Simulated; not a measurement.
# V_N (+1) in a 54-atom cell of GaN (F-43m)

One charge state (+1) of a vacancy in GaN (F-43m), run in a cell of 54 host atoms with 1 N taken out.

Calculated with an electronic-structure code; plane-wave PAW DFT, r2SCAN; relaxation and single points of a defect supercell at fixed charge in a uniform background.

### Step 1. The starting structure

The cell holds 53 atoms: 27 Ga and 26 N. Its edges and angles: a = 9.542 Å, b = 9.542 Å, c = 9.542 Å, α = 60.0°, β = 60.0°, γ = 60.0°. It derives from GaN (space group F-43m). Nearest the centre at fractional (0.417, 0.417, 0.417): Ga28 at 1.95 Å, Ga32 at 1.95 Å, Ga44 at 1.95 Å, Ga27 at 1.95 Å, N45 at 3.18 Å, N33 at 3.18 Å, N29 at 3.18 Å, N16 at 3.18 Å. The cell carries charge +1.

Structure file:

```xyz
53
Lattice="0.0000 6.7473 6.7473 6.7473 0.0000 6.7473 6.7473 6.7473 0.0000" Properties=species:S:1:pos:R:3 pbc="T T T"
Ga    0.0000    0.0000    0.0000
N     1.1245    1.1245    1.1245
Ga    2.2491    2.2491    0.0000
N     3.3736    3.3736    1.1245
Ga    4.4982    4.4982    0.0000
N     5.6227    5.6227    1.1245
Ga    2.2491    0.0000    2.2491
N     3.3736    1.1245    3.3736
Ga    4.4982    2.2491    2.2491
N     5.6227    3.3736    3.3736
Ga    6.7473    4.4982    2.2491
N     7.8718    5.6227    3.3736
Ga    4.4982    0.0000    4.4982
N     5.6227    1.1245    5.6227
Ga    6.7473    2.2491    4.4982
N     7.8718    3.3736    5.6227
Ga    8.9964    4.4982    4.4982
N    10.1209    5.6227    5.6227
Ga    0.0000    2.2491    2.2491
N     1.1245    3.3736    3.3736
Ga    2.2491    4.4982    2.2491
N     3.3736    5.6227    3.3736
Ga    4.4982    6.7473    2.2491
N     5.6227    7.8718    3.3736
Ga    2.2491    2.2491    4.4982
N     3.3736    3.3736    5.6227
Ga    4.4982    4.4982    4.4982
Ga    6.7473    6.7473    4.4982
N     7.8718    7.8718    5.6227
Ga    4.4982    2.2491    6.7473
N     5.6227    3.3736    7.8718
Ga    6.7473    4.4982    6.7473
N     7.8718    5.6227    7.8718
Ga    8.9964    6.7473    6.7473
N    10.1209    7.8718    7.8718
Ga    0.0000    4.4982    4.4982
N     1.1245    5.6227    5.6227
Ga    2.2491    6.7473    4.4982
N     3.3736    7.8718    5.6227
Ga    4.4982    8.9964    4.4982
N     5.6227   10.1209    5.6227
Ga    2.2491    4.4982    6.7473
N     3.3736    5.6227    7.8718
Ga    4.4982    6.7473    6.7473
N     5.6227    7.8718    7.8718
Ga    6.7473    8.9964    6.7473
N     7.8718   10.1209    7.8718
Ga    4.4982    4.4982    8.9964
N     5.6227    5.6227   10.1209
Ga    6.7473    6.7473    8.9964
N     7.8718    7.8718   10.1209
Ga    8.9964    8.9964    8.9964
N    10.1209   10.1209   10.1209
```

Known beforehand: the electronic dielectric constant, 6.00, and the static one, 10.56, computed on the host (DFPT, PBEsol, on the r2SCAN cell), and a cell off the functional's own equilibrium shifts the ionic part.

The cell's shortest repeat is 9.5 Å.

### Step 2. Relaxing the atoms, r2SCAN

Each atom starts 0.05 Å or so off its site in a random direction: a symmetric start keeps its symmetry, and would miss off-centre moves and Jahn–Teller distortions. Forces are taken on a 2×2×2 shifted mesh. The cell holds 1 electron fewer than the neutral one, with a uniform background that keeps it neutral on the whole.

The input, qp1.relax/input.yaml:

```yaml
crystal:
  lattice:
    - [0.0, 6.74729083, 6.74729083]
    - [6.74729083, 0.0, 6.74729083]
    - [6.74729083, 6.74729083, 0.0]
  atoms:
    - { symbol: Ga, position: [0.0, 0.0, 0.0] }
    - { symbol: "N", position: [0.08333333, 0.08333333, 0.08333333] }
    - { symbol: Ga, position: [0.0, 0.0, 0.33333333] }
    - { symbol: "N", position: [0.08333333, 0.08333333, 0.41666667] }
    - { symbol: Ga, position: [0.0, 0.0, 0.66666667] }
    - { symbol: "N", position: [0.08333333, 0.08333333, 0.75] }
    - { symbol: Ga, position: [0.0, 0.33333333, 0.0] }
    - { symbol: "N", position: [0.08333333, 0.41666667, 0.08333333] }
    - { symbol: Ga, position: [0.0, 0.33333333, 0.33333333] }
    - { symbol: "N", position: [0.08333333, 0.41666667, 0.41666667] }
    - { symbol: Ga, position: [0.0, 0.33333333, 0.66666667] }
    - { symbol: "N", position: [0.08333333, 0.41666667, 0.75] }
    - { symbol: Ga, position: [0.0, 0.66666667, 0.0] }
    - { symbol: "N", position: [0.08333333, 0.75, 0.08333333] }
    - { symbol: Ga, position: [0.0, 0.66666667, 0.33333333] }
    - { symbol: "N", position: [0.08333333, 0.75, 0.41666667] }
    - { symbol: Ga, position: [0.0, 0.66666667, 0.66666667] }
    - { symbol: "N", position: [0.08333333, 0.75, 0.75] }
    - { symbol: Ga, position: [0.33333333, 0.0, 0.0] }
    - { symbol: "N", position: [0.41666667, 0.08333333, 0.08333333] }
    - { symbol: Ga, position: [0.33333333, 0.0, 0.33333333] }
    - { symbol: "N", position: [0.41666667, 0.08333333, 0.41666667] }
    - { symbol: Ga, position: [0.33333333, 0.0, 0.66666667] }
    - { symbol: "N", position: [0.41666667, 0.08333333, 0.75] }
    - { symbol: Ga, position: [0.33333333, 0.33333333, 0.0] }
    - { symbol: "N", position: [0.41666667, 0.41666667, 0.08333333] }
    - { symbol: Ga, position: [0.33333333, 0.33333333, 0.33333333] }
    - { symbol: Ga, position: [0.33333333, 0.33333333, 0.66666667] }
    - { symbol: "N", position: [0.41666667, 0.41666667, 0.75] }
    - { symbol: Ga, position: [0.33333333, 0.66666667, 0.0] }
    - { symbol: "N", position: [0.41666667, 0.75, 0.08333333] }
    - { symbol: Ga, position: [0.33333333, 0.66666667, 0.33333333] }
    - { symbol: "N", position: [0.41666667, 0.75, 0.41666667] }
    - { symbol: Ga, position: [0.33333333, 0.66666667, 0.66666667] }
    - { symbol: "N", position: [0.41666667, 0.75, 0.75] }
    - { symbol: Ga, position: [0.66666667, 0.0, 0.0] }
    - { symbol: "N", position: [0.75, 0.08333333, 0.08333333] }
    - { symbol: Ga, position: [0.66666667, 0.0, 0.33333333] }
    - { symbol: "N", position: [0.75, 0.08333333, 0.41666667] }
    - { symbol: Ga, position: [0.66666667, 0.0, 0.66666667] }
    - { symbol: "N", position: [0.75, 0.08333333, 0.75] }
    - { symbol: Ga, position: [0.66666667, 0.33333333, 0.0] }
    - { symbol: "N", position: [0.75, 0.41666667, 0.08333333] }
    - { symbol: Ga, position: [0.66666667, 0.33333333, 0.33333333] }
    - { symbol: "N", position: [0.75, 0.41666667, 0.41666667] }
    - { symbol: Ga, position: [0.66666667, 0.33333333, 0.66666667] }
    - { symbol: "N", position: [0.75, 0.41666667, 0.75] }
    - { symbol: Ga, position: [0.66666667, 0.66666667, 0.0] }
    - { symbol: "N", position: [0.75, 0.75, 0.08333333] }
    - { symbol: Ga, position: [0.66666667, 0.66666667, 0.33333333] }
    - { symbol: "N", position: [0.75, 0.75, 0.41666667] }
    - { symbol: Ga, position: [0.66666667, 0.66666667, 0.66666667] }
    - { symbol: "N", position: [0.75, 0.75, 0.75] }
  host:
    repeats: [3, 3, 3]
    atoms:
      - { symbol: Ga, position: [0.0, 0.0, 0.0] }
      - { symbol: "N", position: [0.25, 0.25, 0.25] }
total_charge: 1
basis:
  ecutwfc: 500
  xc_grid: 2
hamiltonian:
  xc: r2scan
  pseudopotentials: { kind: paw, paw: { folder: soft_1 } }
kpoints:
  mp_grid: { grid: [2, 2, 2], shift: [0.5, 0.5, 0.5] }
scf:
  occupations: { method: fixed }
  max_iter: 60
output:
  forces: true
  charged_corrections:
    epsilon: 6.0
    static_epsilon: 10.56
    defect_position: [0.416667, 0.416667, 0.416667]
relax:
  f_tol: 0.02
  max_steps: 80
  random_displacement: { amplitude: 0.05, seed: 999 }
checkpoint:
  write: "../qp1.relax.run"
  compress: false
  write_wavefunctions: true
  write_every: 100000
```

Started as:

```
dft run input.yaml --threads 4 --pin off --max-ram 15073MiB --backend cpu --events-out ev --progress --plain --runs-dir out
```

Numbers of over 12 decimals in the logs are rounded to 6 here.

The program printed:

```text
[... repeated set-up lines and file paths are left out, and long positions are rounded to six places ...]
Engine: dft, x86_64-unknown-linux-gnu
Pseudopotentials: kind: paw
Pseudopotential: Ga, paw, valence charge 13, recommended cutoff 500 eV (meta_gga), soft_1/Ga.paw
Pseudopotential: N, paw, valence charge 5, recommended cutoff 500 eV (meta_gga), soft_1/N.paw
Functional definition: r2SCAN
  parameter k0 = 0.174
  parameter k1 = 0.065
  parameter a1 = 4.9479
  exchange = r2scan_x(k0 = k0, k1 = k1, a1 = a1)
  correlation = r2scan_c
Crystal: 53 atoms, lattice volume = 614.353 Å³
Basis set: ecut = 500 eV, 15593 PW (Γ), exchange–correlation on 144×144×144 points (8 copies of the dense FFT grid, shifted against one another)
Bands: 293, of which v1, the nominal top of the filled ones, is band 240 counted from 1 (239 counted from 0)
Symmetry: 1 space group operations
k-points: 4 of 8 (time reversal used)
Non-local potential: Ga, projectors of the file, l = 0: 2, l = 1: 2, l = 2: 3, l = 3: 1
Non-local potential: N, projectors of the file, l = 0: 2, l = 1: 2, l = 2: 1
PAW form: soft (Blöchl's): semilocal exchange-correlation on the pseudo side does not see the compensation charge
PAW frozen core: Ga, regenerated for the run's functional (the file was generated under x = pbe(κ = 0.804, μ = 0.219515), c = pbe(β = 0.066725))
PAW frozen core: N, regenerated for the run's functional (the file was generated under x = pbe(κ = 0.804, μ = 0.219515), c = pbe(β = 0.066725))
PAW one-centre angular grid: Ga, 590 points (default); XC on 160 Gauss nodes
PAW one-centre angular grid: N, 302 points (default); XC on 160 Gauss nodes
Initial density: superposition of atomic densities (chi_scale 0.1, normalization cell, long waves kept (reshape's long-wave potential 0.24 eV rms))
Initial wavefunctions: pseudopotential atomic-orbital guess
Functional: x = r2scan, c = r2scan; τ floored in thin density (d = 2e-4 eV/Å³)
SCF iter   1: F=—  HF=-112397.889231 eV  |F-HF|=—  |Δ(HF+E_count)|=         —  Δρ=1.19e-1  dr2=6.75e1  dr2_τ=7.32e0  ethr=3.10e-3  ⟨swp⟩=4.0  Hψ=3075  notcnv=0  defer=193
preconditioner: auto → Resta (q_TF=auto, 2.618 Å⁻¹)  ε∞=4.4  [insulator: Δε(μ)=2.782 eV  Ē_g=17.868 eV  n_scr=168 (ndim 8)  ℏωp=32.8 eV  f_vac=0.000  ε∞_Penn≈4.4]
SCF iter   2: F=—  HF=-112383.079030 eV  |F-HF|=—  |Δ(HF+E_count)|=    1.48e1  Δρ=5.24e-2  dr2=9.20e0  dr2_τ=9.89e-1  ethr=3.10e-3  ⟨swp⟩=2.2  Hψ=2263  notcnv=0  defer=201
SCF iter   3: F=—  HF=-112383.735545 eV  |F-HF|=—  |Δ(HF+E_count)|=   6.57e-1  Δρ=1.80e-2  dr2=1.53e0  dr2_τ=1.04e-1  ethr=1.92e-3  ⟨swp⟩=2.0  Hψ=994  notcnv=0  defer=199
SCF iter   4: F=—  HF=-112383.629704 eV  |F-HF|=—  |Δ(HF+E_count)|=   1.06e-1  Δρ=3.90e-3  dr2=6.02e-2  dr2_τ=2.87e-3  ethr=3.18e-4  ⟨swp⟩=3.0  Hψ=1949  notcnv=0  defer=204
SCF iter   5: F=—  HF=-112383.672234 eV  |F-HF|=—  |Δ(HF+E_count)|=   4.25e-2  Δρ=1.98e-3  dr2=2.39e-2  dr2_τ=3.26e-3  ethr=1.25e-5  ⟨swp⟩=3.0  Hψ=1957  notcnv=0  defer=204
SCF iter   6: F=—  HF=-112383.665353 eV  |F-HF|=—  |Δ(HF+E_count)|=   6.88e-3  Δρ=3.09e-4  dr2=5.28e-4  dr2_τ=1.68e-5  ethr=4.97e-6  ⟨swp⟩=2.0  Hψ=1939  notcnv=0  defer=204
SCF iter   7: F=—  HF=-112383.665771 eV  |F-HF|=—  |Δ(HF+E_count)|=   4.18e-4  Δρ=1.17e-4  dr2=5.99e-5  dr2_τ=5.95e-6  ethr=1.10e-7  ⟨swp⟩=2.0  Hψ=2132  notcnv=0  defer=204
SCF iter   8: F=—  HF=-112383.665784 eV  |F-HF|=—  |Δ(HF+E_count)|=   1.31e-5  Δρ=5.90e-5  dr2=1.70e-5  dr2_τ=1.26e-6  ethr=2.08e-9  ⟨swp⟩=4.0  Hψ=4068  notcnv=0
SCF iter   9: F=-112383.665786 eV  HF=-112383.665786 eV  |F-HF|=2.85e-8  |Δ(HF+E_count)|=   1.54e-6  Δρ=1.67e-5  dr2=1.57e-6  dr2_τ=8.42e-8  ethr=2.08e-9  ⟨swp⟩=4.0  Hψ=3185  notcnv=0
SCF 1 converged in 9 iterations: F = -112383.665786 eV  dr2 = 1.57e-6
  greatest PAW one-centre occupation: 0.994 electrons in one spin orbital (limit 2), on the Ga atom at site 31 (counted from 0), in its partial waves of l = 2
relax step   1: F+E_penalty+E_count = -112383.66578581 eV  Δ(F+E_penalty+E_count) = +0.000e0 eV  max|allowed force component| = 1.920e0 eV/Å  Δτ_max = 0.0000 Å  (9 SCF iters, dr2 threshold 1.00e-5 eV, accepted)
[... the SCF cycles and remarks between the steps are left out from here to the last step ...]
relax step   2: F+E_penalty+E_count = -112384.70496059 eV  Δ(F+E_penalty+E_count) = -1.039e0 eV  max|allowed force component| = 9.441e-1 eV/Å  Δτ_max = 0.0585 Å  (6 SCF iters, dr2 threshold 1.00e-4 eV, accepted)
relax step   3: F+E_penalty+E_count = -112385.03568487 eV  Δ(F+E_penalty+E_count) = -3.307e-1 eV  max|allowed force component| = 7.469e-2 eV/Å  Δτ_max = 0.0376 Å  (6 SCF iters, dr2 threshold 5.57e-5 eV, accepted)
SCF iter   1: F=—  HF=-112385.030240 eV  |F-HF|=—  |Δ(HF+E_count)|=         —  Δρ=2.13e-3  dr2=1.54e-2  dr2_τ=8.95e-3  ethr=2.03e-5  ⟨swp⟩=5.0  Hψ=2719  notcnv=0  defer=204
SCF iter   2: F=—  HF=-112385.038054 eV  |F-HF|=—  |Δ(HF+E_count)|=   7.81e-3  Δρ=1.01e-3  dr2=1.90e-3  dr2_τ=3.15e-5  ethr=3.21e-6  ⟨swp⟩=3.0  Hψ=2152  notcnv=0  defer=204
SCF iter   3: F=—  HF=-112385.038123 eV  |F-HF|=—  |Δ(HF+E_count)|=   6.85e-5  Δρ=1.95e-4  dr2=1.09e-4  dr2_τ=3.81e-6  ethr=3.95e-7  ⟨swp⟩=2.0  Hψ=1939  notcnv=0  defer=204
SCF iter   4: F=—  HF=-112385.038253 eV  |F-HF|=—  |Δ(HF+E_count)|=   1.31e-4  Δρ=5.18e-5  dr2=1.47e-5  dr2_τ=4.74e-7  ethr=2.27e-8  ⟨swp⟩=2.0  Hψ=1950  notcnv=0  defer=195
SCF iter   5: F=—  HF=-112385.038217 eV  |F-HF|=—  |Δ(HF+E_count)|=   3.65e-5  Δρ=3.07e-5  dr2=4.85e-6  dr2_τ=1.21e-7  ethr=3.07e-9  ⟨swp⟩=2.0  Hψ=1942  notcnv=0  defer=190
SCF iter   6: F=—  HF=-112385.038215 eV  |F-HF|=—  |Δ(HF+E_count)|=   2.03e-6  Δρ=8.14e-6  dr2=4.14e-7  dr2_τ=1.77e-8  ethr=1.01e-9  ⟨swp⟩=2.0  Hψ=1942  notcnv=0  defer=190
SCF iter   7: F=—  HF=-112385.038215 eV  |F-HF|=—  |Δ(HF+E_count)|=   3.01e-7  Δρ=4.74e-6  dr2=1.25e-7  dr2_τ=1.90e-8  ethr=2.08e-11  ⟨swp⟩=4.0  Hψ=3962  notcnv=0
SCF iter   8: F=-112385.038215 eV  HF=-112385.038215 eV  |F-HF|=1.21e-9  |Δ(HF+E_count)|=   8.16e-9  Δρ=8.26e-7  dr2=3.60e-9  dr2_τ=3.22e-10  ethr=2.08e-11  ⟨swp⟩=3.8  Hψ=3322  notcnv=0
SCF 4 converged in 8 iterations: F = -112385.038215 eV  dr2 = 3.60e-9
relax step   4: F+E_penalty+E_count = -112385.03821509 eV  Δ(F+E_penalty+E_count) = -2.530e-3 eV  max|allowed force component| = 5.244e-3 eV/Å  Δτ_max = 0.0223 Å  (8 SCF iters, accepted)
NSCF: frozen V_eff on 4 k-points
the band table was solved once a step of the walk had ended and its energy, with any forces and stress, was formed, with the checks that follow a solve (4630 applications of the Hamiltonian). They found nothing against the state; [...]
iter 1 solved again at ethr=1.00e-12 eV; its pass at ethr=3.10e-3 eV (dr2=3.61e-9 eV) is discarded
SCF iter   1: F=—  HF=-112385.038215 eV  |F-HF|=—  |Δ(HF+E_count)|=         —  Δρ=8.26e-7  dr2=3.61e-9  dr2_τ=3.22e-10  ethr=1.00e-12  ⟨swp⟩=2.0  Hψ=4208  notcnv=0
SCF iter   2: F=-112385.038215 eV  HF=-112385.038215 eV  |F-HF|=2.18e-10  |Δ(HF+E_count)|=  7.28e-11  Δρ=4.15e-7  dr2=7.43e-10  dr2_τ=6.43e-11  ethr=1.00e-12  ⟨swp⟩=3.0  Hψ=2205  notcnv=0
SCF 5 converged in 2 iterations: F = -112385.038215 eV  dr2 = 7.43e-10
NSCF: frozen V_eff on 4 k-points
the band table was solved once a step of the walk had ended and its energy, with any forces and stress, was formed, with the checks that follow a solve (3528 applications of the Hamiltonian). They found nothing against the state; [...]
SCF converged after 2 iterations
Free energy (F): -112385.038215 eV
Harris-Foulkes:  -112385.038215 eV  (|F-HF|=2.18e-10)
Internal energy: -112385.038215 eV  (E = F + TS)
E sigma→0 (E₀):  -112385.038215 eV
Fermi energy:    9.300102 eV
--- Per-component energies (eV) ---
  E_band       = -492.384985
  E_kinetic    = 6343.622481
  E_local      = -38407.145749  (includes V_loc(G=0)·N_el)
  E_nonlocal   = -1472.103297
  E_hartree    = 24347.706171
  E_xc         = -3056.281778
  E_vxc        = -3679.243801  (∫ρ·V_xc dr)
  E_paw        = -57680.786524  (= ΣΔE_a)
  E_vpaw       = -12173.506552  (= ΣTr[D̂ρ^β])
  E_aug_tail   = 0.000473  (compensation charges beyond the density's cutoff)
  E_vtau       = 200.579317  (kinetic-family band-sum trace: ∫τ·v_τ [+ j·A + Jᵃ·Aᵃ] dr)
  E_ewald      = -42441.648542
  E_core_change = -18.401449  (= ΣΔE_core)
  E_smearing   = -0.000000  (= −TS)
  E_closure    = -0.000000  (closes the sum)
  E_deformation_potential = 17.908524  (in the stress; not in F)
  Σ components = -112385.038215   (vs F -112385.038215, Δ=0.00e0)
--- Forces (eV/Å), atoms counted from 1 ---
  atom   1  Ga     0.00003470     0.00053508    -0.00043309
  atom   2  N      0.00131015     0.00112898     0.00050029
  [... 9 atoms left out ...]
  atom  12  N     -0.00068492     0.00182437    -0.00182427
  [... 3 atoms left out ...]
  atom  16  N     -0.00143479     0.00060752     0.00268540
  [... 10 atoms left out ...]
  atom  27  Ga     0.00521850     0.00512994     0.00524583
  atom  28  Ga    -0.00031847     0.00011956    -0.00190780
  atom  29  N      0.00009597    -0.00112215     0.00178947
  [... 2 atoms left out ...]
  atom  32  Ga    -0.00013900    -0.00192730    -0.00087081
  atom  33  N     -0.00138742     0.00255024    -0.00188432
  [... 5 atoms left out ...]
  atom  39  N      0.00118848    -0.00168869     0.00159442
  [... 4 atoms left out ...]
  atom  44  Ga    -0.00128730    -0.00066557    -0.00072352
  atom  45  N      0.00243435    -0.00166419    -0.00176291
  [... 8 atoms left out ...]
  max |Σ_I F_I| component: 7.72e-3 eV/Å
--- Charged-cell corrections in eV (Makov–Payne, q = +1.000 e, ε = 10.560) ---
  F (periodic)     = -112385.038215  (uncorrected; the corrections below are reported, never added to it)
  E_corr1          = +0.231646  (monopole, q²α_M/2εL)
  F Makov-Payne    = -112384.806569  (F + E_corr1; no measured alignment; for a localised charge, not one spread in a band: unchecked)
  no potential alignment in this run, which stands beside a crystal: run the host's input off dft write-host-input, and read the two finished runs by dft place-levels (neither reads a slab, a wire or a sheet, whose cell leaves a vacuum)
--- Band table (eV) ---
  k-point 0: bands = ["-7.3548", "-6.9042", "-6.7376", "-6.7376", [... 285 left out ...] "18.5166", "18.6462", "18.8538", "19.3493"]
  k-point 1: bands = ["-7.1743", "-7.0233", "-6.8777", "-6.8069", [... 285 left out ...] "18.3631", "18.3855", "18.9083", "18.9800"]
  [... further k-points left out ...]
--- Relaxed structure (4 steps of the walk, 4 accepted, 0 SCFs on fresh bases) ---
  F+E_penalty+E_count = -112385.03821509 eV   max|allowed force component| = 5.244e-3 eV/Å
  atoms:
    - { symbol: Ga, position: [0.000372, -0.000790, -0.000769] }
    - { symbol: N, position: [0.083862, 0.082688, 0.082692] }
    [... 9 atoms left out ...]
    - { symbol: N, position: [0.084759, 0.416398, 0.747980] }
    [... 3 atoms left out ...]
    - { symbol: N, position: [0.084715, 0.747980, 0.416429] }
    [... 10 atoms left out ...]
    - { symbol: Ga, position: [0.332735, 0.331562, 0.331626] }
    - { symbol: Ga, position: [0.332700, 0.331520, 0.669781] }
    - { symbol: N, position: [0.417583, 0.416392, 0.747981] }
    [... 2 atoms left out ...]
    - { symbol: Ga, position: [0.332655, 0.669831, 0.331544] }
    - { symbol: N, position: [0.417569, 0.747976, 0.416428] }
    [... 5 atoms left out ...]
    - { symbol: N, position: [0.749174, 0.083527, 0.416429] }
    [... 4 atoms left out ...]
    - { symbol: Ga, position: [0.671048, 0.331456, 0.331539] }
    - { symbol: N, position: [0.749161, 0.416382, 0.416440] }
    [... 8 atoms left out ...]
```

Elapsed: 3.1 min, on 4 threads of Intel Xeon 6975P-C (Granite Rapids), shared host; peak memory 5.2 GiB; 11 min of CPU time.

The steps of the relaxation:

```
step  energy less that of the first step (eV)  largest force component (eV/Å)
   1                                   0.0000                          1.9196
   2                                  -1.0392                          0.9441
   3                                  -1.3699                          0.0747
   4                                  -1.3724                          0.0052
```

The atoms that moved most (Å, from the sites as typed, ahead of the random displacement, the mean shift of all atoms taken out):

```
atom      dx      dy      dz  length
Ga44  -0.017   0.017   0.017   0.030
Ga32   0.017  -0.017   0.017   0.029
Ga28   0.016   0.016  -0.017   0.029
Ga27  -0.016  -0.016  -0.016   0.028
 N12  -0.008  -0.004   0.008   0.012
 N29  -0.008  -0.008   0.004   0.012
 N24  -0.004  -0.008   0.008   0.012
 N26   0.008   0.008   0.004   0.012
```

The largest force component ends at 0.0052 eV/Å, within the tolerance of 0.02 eV/Å. The energy fell by 1.37 eV, counted from the randomly displaced start.

The atoms nearest to the centre after the run:

```
atom  distance (Å)
Ga28         1.972
Ga32         1.972
Ga27         1.980
Ga44         1.982
 N12         3.164
 N16         3.164
 N29         3.165
 N33         3.165
 N10         3.170
 N31         3.170
 N24         3.170
 N45         3.170
 N26         3.175
 N22         3.175
 N43         3.175
 N39         3.176
```

(Continued in part 2 of 2.)

[Logs are printed without paths, hosts, clocks, repeated set-up lines and the standing remarks that a program may print on its own settings, such as how far it seeks lower states.]

[Hosts, paths, dates, database ids (printed as entryN), source tags and the programs' standing remarks are cut or masked in the printed files.]

[A defect's name tells the site on which it was built; relaxed atoms can leave that site.]

[For some hosts the program warned that the k-mesh of the response run may be too coarse for force constants and the static dielectric constant; such warnings are not shown here.]
